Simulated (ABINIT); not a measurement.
# CsPbCl3 (Pm-3m): Bethe-Salpeter spectra with ABINIT, part 3 of 4

How far does the k mesh set the exciton binding of CsPbCl3 (Pm-3m)?

ABINIT 10.8.3; PBE and many-body steps on it, plane waves. Known limits of the many-body steps: not at the basis limit; no spin-orbit coupling; coarse k mesh; bindings not settled in the k mesh.

So far. Step 9 (k mesh (4×4×4)): The lowest state lies at 2.674 eV, 0.534 eV under the direct gap. Step 10 (Empty states on the mesh, 6×6×6 mesh, 38 bands): On this mesh the gap is 1.932 eV.

**11. k mesh (6×6×6)**

This step: Bethe-Salpeter equation on PBE with a scissors shift, plane waves, norm-conserving pseudopotentials.

The input, run.abi:

```
acell 3*1.0 Angstrom
rprim 
  5.605000000000 0.000000000000 0.000000000000
  0.000000000000 5.605000000000 0.000000000000
  0.000000000000 0.000000000000 5.605000000000
ntypat 3
znucl 55 82 17
natom 5
typat 1 2 3 3 3
xred 
  0.000000000000 0.000000000000 0.000000000000
  0.500000000000 0.500000000000 0.500000000000
  0.500000000000 0.500000000000 0.000000000000
  0.000000000000 0.500000000000 0.500000000000
  0.500000000000 0.000000000000 0.500000000000
pp_dirpath "pseudos"
pseudos "Cs.upf, Pb.upf, Cl.upf"
ecut 32
ngkpt 6 6 6
nshiftk 1
shiftk 0 0 0
kptopt 1
chksymbreak 0
istwfk *1
occopt 1
irdwfk 1
optdriver 99
bs_calctype 1
mbpt_sciss 1.276 eV
bs_loband 25
nband 29
bs_exchange_term 1
bs_coulomb_term 21
bs_coupling 0
bs_algorithm 1
bs_freq_mesh 0 6 0.05 eV
zcut 0.1 eV
ecuteps 3
ecutwfn 16
inclvkb 2
mdf_epsinf 3.43
irdden 1
indata_prefix "in"
outdata_prefix "out"
tmpdata_prefix "tmp"
```

The run is started by

```console
OMP_NUM_THREADS=1 mpirun -n 4 abinit run.abi > log
```

Numbers of over 12 decimals in the logs are rounded to 6 here.

The program printed:

```text
.Version 10.8.3 of ABINIT. v10.8.2 released Aug 2026.

 Symmetries : space group Pm -3 m (#221); Bravais cP (primitive cubic)
[... echo of the input left out ...]
== DATASET  1 ==================================================================
-   mpi_nproc: 4, omp_nthreads: 1 (-1 if OMP is not activated)

--- !DatasetInfo
iteration_state: {dtset: 1, }
dimensions: {natom: 5, nkpt: 20, mband: 29, nsppol: 1, nspinor: 1, nspden: 1, mpw: 3695, }
cutoff_energies: {ecut:  16.0, pawecutdg:  -1.0, }
[...]
Writing KS-RPA macroscopic dielectric function without local fields to file: out_RPA_NLF_MDF
 Writing GW-RPA macroscopic dielectric function without local fields to file: out_GW_NLF_MDF
 Writing EXC Macroscopic dielectric function to file: out_EXC_MDF

== END DATASET(S) ==============================================================
================================================================================

 -outvars: echo values of variables after computation  --------
           etotal      0.0000000000E+00
            nband          29
             nkpt          20
          spgroup         221
 [... the other variables as echoed above ...]

 Calculation completed.
```

Wall time 82 s (4 MPI ranks of Arm Neoverse V2, shared host); peak memory 1 GiB.

This step gave:

```
direct gap of the transition levels                            : 3.208 eV
transitions in the window                                      : 1296
first strong exciton (over a fiftieth of the strongest listed) : 2.848 eV
lowest state                                                   : 2.848 eV
binding of the lowest state below the direct gap               : 0.3604 eV
Coulomb term of one mesh cell                                  : 0.3542 eV
```

The binding is 1.0 times the screened Coulomb term of one mesh cell (0.35 eV), so it is not shown settled.

The lowest state lies at 2.848 eV, 0.360 eV under the direct gap.

The ε₂ has structure finer than the step of the table below, so its rows give means over 0.2 eV, whole bins alone (the curve runs from 0 to 5.95 eV). Peaks (eV: height): BSE 2.85: 1.71, 3.40: 4.27, 3.95: 6.45, 4.50: 5.38, 5.15: 3.46; no electron-hole interaction 3.75: 2.76, 4.35: 4.53, 4.95: 5.05, 5.55: 3.73; Kohn-Sham, no shift 2.50: 2.85, 3.10: 4.40, 3.65: 5.23, 4.30: 3.65, 5.75: 2.08.

Mean over the three Cartesian directions of q; broadening 0.1 eV; transition window only. Limits: finite bands, cutoff and mesh; no spin-orbit coupling; exciton not shown settled in the k mesh. Table of ε₂ by photon energy; means over each step:

```
photon energy (eV)      BSE  no electron-hole interaction  Kohn-Sham, no shift
               0.2  0.00331                       0.00201              0.00581
               0.4  0.00672                       0.00411               0.0121
               0.6   0.0104                       0.00628               0.0191
               0.8   0.0145                       0.00863               0.0277
               1.0   0.0191                        0.0112               0.0391
               1.2   0.0247                        0.0142               0.0557
               1.4   0.0316                        0.0177               0.0846
               1.6   0.0405                        0.0218                0.154
               1.8   0.0528                        0.0269                0.490
               2.0   0.0709                        0.0335                0.767
               2.2    0.101                        0.0426                0.533
               2.4    0.163                        0.0558                 1.72
               2.6    0.365                        0.0779                 1.70
               2.8     1.27                         0.124                 1.05
               3.0    0.913                         0.294                 3.22
               3.2     1.27                         0.833                 2.88
               3.4     3.44                         0.514                 2.05
               3.6     1.64                          1.02                 3.95
               3.8     3.05                          2.23                 3.44
               4.0     5.10                         0.995                 1.90
               4.2     2.66                          2.07                 2.70
               4.4     3.38                          3.67                 3.25
               4.6     3.96                          2.14                 2.37
               4.8     2.16                          2.85                 1.76
               5.0     1.98                          4.09                 1.63
               5.2     2.86                          2.52                 1.15
               5.4     1.92                          1.97                0.983
               5.6     1.30                          3.34                 1.82
               5.8     1.12                          2.89                 1.75
```

**12. Empty states on the mesh, 8×8×8 mesh, 38 bands**

This step: DFT, PBE, plane waves, norm-conserving pseudopotentials.

run.abi, as its differences from that of step 11:

```diff
@@ -18,3 +18,3 @@
 ecut 32
-ngkpt 6 6 6
+ngkpt 8 8 8
 nshiftk 1
@@ -23,21 +23,10 @@
 chksymbreak 0
+iscf -2
+irdden 1
 istwfk *1
-occopt 1
-irdwfk 1
-optdriver 99
-bs_calctype 1
-mbpt_sciss 1.276 eV
-bs_loband 25
-nband 29
-bs_exchange_term 1
-bs_coulomb_term 21
-bs_coupling 0
-bs_algorithm 1
-bs_freq_mesh 0 6 0.05 eV
-zcut 0.1 eV
-ecuteps 3
-ecutwfn 16
-inclvkb 2
-mdf_epsinf 3.43
-irdden 1
+nband 38
+nbdbuf 4
+tolwfr 1e-09
+nstep 60
+prtvol 0
 indata_prefix "in"
```

The program printed:

```text
.Version 10.8.3 of ABINIT. v10.8.2 released Aug 2026.

 Symmetries : space group Pm -3 m (#221); Bravais cP (primitive cubic)
[... echo of the input left out ...]
== DATASET  1 ==================================================================
-   mpi_nproc: 4, omp_nthreads: 1 (-1 if OMP is not activated)

--- !DatasetInfo
iteration_state: {dtset: 1, }
dimensions: {natom: 5, nkpt: 35, mband: 38, nsppol: 1, nspinor: 1, nspden: 1, mpw: 10315, }
cutoff_energies: {ecut:  32.0, pawecutdg:  -1.0, }
[...]
-0.14101   -0.06948   -0.06948   -0.06948    0.00536    0.00536    0.00536    0.00927
   0.00927    0.00927    0.22532    0.25983    0.25983    0.29325    0.29325    0.29325
   0.32954    0.32954    0.32954    0.40677    0.40677    0.40677
 prteigrs : prtvol=0 or 1, do not print more k-points.

== END DATASET(S) ==============================================================
================================================================================

 -outvars: echo values of variables after computation  --------
            nband          38
             nkpt          35
          spgroup         221
 [... the other variables as echoed above ...]

 Calculation completed.
```

Wall time 92 s (4 MPI ranks); peak memory 0.52 GiB; 6.2 min of CPU time.

This step gave:

```
gap                                                           : 1.932 eV
k of the valence top                                          : 0.5, 0.5, 0.5
k of the conduction bottom                                    : 0.5, 0.5, 0.5
least direct gap                                              : 1.932 eV
k points computed                                             : 35
lowest point of the top converged band, above the valence top : 5.764 eV
```

On this mesh the gap is 1.932 eV.

**13. k mesh (8×8×8)**

This step: Bethe-Salpeter equation on PBE with a scissors shift, plane waves, norm-conserving pseudopotentials.

run.abi, as its differences from that of step 12:

```diff
@@ -23,10 +23,21 @@
 chksymbreak 0
-iscf -2
+istwfk *1
+occopt 1
+irdwfk 1
+optdriver 99
+bs_calctype 1
+mbpt_sciss 1.276 eV
+bs_loband 25
+nband 29
+bs_exchange_term 1
+bs_coulomb_term 21
+bs_coupling 0
+bs_algorithm 1
+bs_freq_mesh 0 6 0.05 eV
+zcut 0.1 eV
+ecuteps 3
+ecutwfn 16
+inclvkb 2
+mdf_epsinf 3.43
 irdden 1
-istwfk *1
-nband 38
-nbdbuf 4
-tolwfr 1e-09
-nstep 60
-prtvol 0
 indata_prefix "in"
```

The program printed:

```text
.Version 10.8.3 of ABINIT. v10.8.2 released Aug 2026.

 Symmetries : space group Pm -3 m (#221); Bravais cP (primitive cubic)
[... echo of the input left out ...]
== DATASET  1 ==================================================================
-   mpi_nproc: 4, omp_nthreads: 1 (-1 if OMP is not activated)

--- !DatasetInfo
iteration_state: {dtset: 1, }
dimensions: {natom: 5, nkpt: 35, mband: 29, nsppol: 1, nspinor: 1, nspden: 1, mpw: 3695, }
cutoff_energies: {ecut:  16.0, pawecutdg:  -1.0, }
[...]
Writing KS-RPA macroscopic dielectric function without local fields to file: out_RPA_NLF_MDF
 Writing GW-RPA macroscopic dielectric function without local fields to file: out_GW_NLF_MDF
 Writing EXC Macroscopic dielectric function to file: out_EXC_MDF

== END DATASET(S) ==============================================================
================================================================================

 -outvars: echo values of variables after computation  --------
           etotal      0.0000000000E+00
            nband          29
             nkpt          35
          spgroup         221
 [... the other variables as echoed above ...]

 Calculation completed.
```

Elapsed: 7.3 min, on 4 MPI ranks; peak memory 1.6 GiB.

This step gave:

```yaml
direct_gap_of_the_transition_levels: 3.208 eV
transitions_in_the_window: 3072
first_strong_exciton_over_a_fiftieth_of_the_strongest_listed: 2.935 eV
lowest_state: 2.935 eV
binding_of_the_lowest_state_below_the_direct_gap: 0.2732 eV
coulomb_term_of_one_mesh_cell: 0.2657 eV
```

The binding is 1.0 times the screened Coulomb term of one mesh cell (0.27 eV), so it is not shown settled.

The lowest state lies at 2.935 eV, 0.273 eV under the direct gap.

The ε₂ has structure finer than the step of the table below, so its rows give means over 0.25 eV, whole bins alone (the curve runs from 0 to 5.95 eV). Peaks (eV: height): BSE 3.300: 2.43, 4.150: 5.26, 4.550: 3.83, 5.050: 3.18; no electron-hole interaction 3.600: 1.40, 4.500: 3.49, 4.850: 3.30, 5.350: 3.73; Kohn-Sham, no shift 2.300: 1.42, 3.200: 3.59, 3.600: 3.27, 4.100: 3.79, 4.900: 2.45.

Mean over the three Cartesian directions of q; broadening 0.1 eV; transition window only. Limits: finite bands, cutoff and mesh; no spin-orbit coupling; exciton not shown settled in the k mesh. Table of ε₂ by photon energy; means over each step:

```
photon energy (eV)      BSE  no electron-hole interaction  Kohn-Sham, no shift
              0.25  0.00360                       0.00224              0.00623
              0.50  0.00741                       0.00461               0.0131
              0.75   0.0116                       0.00712               0.0212
              1.00   0.0164                       0.00991               0.0322
              1.25   0.0224                        0.0132               0.0489
              1.50   0.0300                        0.0171               0.0821
              1.75   0.0405                        0.0221                0.216
              2.00   0.0562                        0.0286                0.469
              2.25   0.0828                        0.0380                 1.00
              2.50    0.141                        0.0530                0.952
              2.75    0.404                        0.0825                 1.60
              3.00    0.907                         0.192                 1.65
              3.25     1.76                         0.463                 2.87
              3.50     1.74                         0.937                 2.76
              3.75     2.90                         0.941                 2.67
              4.00     3.31                          1.57                 3.00
              4.25     3.84                          1.57                 3.10
              4.50     3.31                          2.89                 3.06
              4.75     2.72                          2.66                 2.05
              5.00     2.97                          2.79                 2.13
              5.25     2.35                          2.84                 1.82
              5.50     1.88                          3.18                 1.18
              5.75     1.39                          3.08                0.475
```

**14. Triplet (no exchange term)**

run.abi, as its differences from that of step 13:

```diff
@@ -18,3 +18,3 @@
 ecut 32
-ngkpt 8 8 8
+ngkpt 2 2 2
 nshiftk 1
@@ -31,4 +31,4 @@
 nband 29
-bs_exchange_term 1
-bs_coulomb_term 21
+bs_exchange_term 0
+bs_coulomb_term 11
 bs_coupling 0
@@ -40,4 +40,3 @@
 inclvkb 2
-mdf_epsinf 3.43
-irdden 1
+irdscr 1
 indata_prefix "in"
```

The program printed:

```text
.Version 10.8.3 of ABINIT. v10.8.2 released Aug 2026.

 Symmetries : space group Pm -3 m (#221); Bravais cP (primitive cubic)
[... echo of the input left out ...]
== DATASET  1 ==================================================================
-   mpi_nproc: 4, omp_nthreads: 1 (-1 if OMP is not activated)

--- !DatasetInfo
iteration_state: {dtset: 1, }
dimensions: {natom: 5, nkpt: 4, mband: 29, nsppol: 1, nspinor: 1, nspden: 1, mpw: 3695, }
cutoff_energies: {ecut:  16.0, pawecutdg:  -1.0, }
[...]
Writing KS-RPA macroscopic dielectric function without local fields to file: out_RPA_NLF_MDF
 Writing GW-RPA macroscopic dielectric function without local fields to file: out_GW_NLF_MDF
 Writing EXC Macroscopic dielectric function to file: out_EXC_MDF

== END DATASET(S) ==============================================================
================================================================================

 -outvars: echo values of variables after computation  --------
           etotal      0.0000000000E+00
            nband          29
             nkpt           4
          spgroup         221
 [... the other variables as echoed above ...]

 Calculation completed.
```

Run time: 4.3 s. Hardware: 4 MPI ranks; peak memory 0.5 GiB; 17 s of CPU time.

The lowest triplet lies at 2.479 eV; without spin-orbit coupling triplets are dark, so no spectrum is read.

(Part 3 of 4 ends here.)

[Paths, hosts, dates, memory and timing lines, banners, echoed tables and standing remarks are left out of the program output.]

[Logs are printed without paths, hosts, clocks, repeated set-up lines and the standing remarks that a program may print on its own settings, such as how far it seeks lower states.]

[Runs of the session that timed out or met a known fault of the program may be left out.]

[Hosts, paths, dates, database ids (printed as entryN), source tags and the programs' standing remarks are cut or masked in the printed files.]

[G0W0 gaps are taken among the corrected bands and points alone; a level outside them can change the order at an edge.]

[Where the unnamed code stands beside ABINIT at settings called matched, ABINIT's density can come from a denser mesh and the files from another edition; pairs whose starting gaps differed by over 0.03 eV were left out, so agreement reads better than it is.]
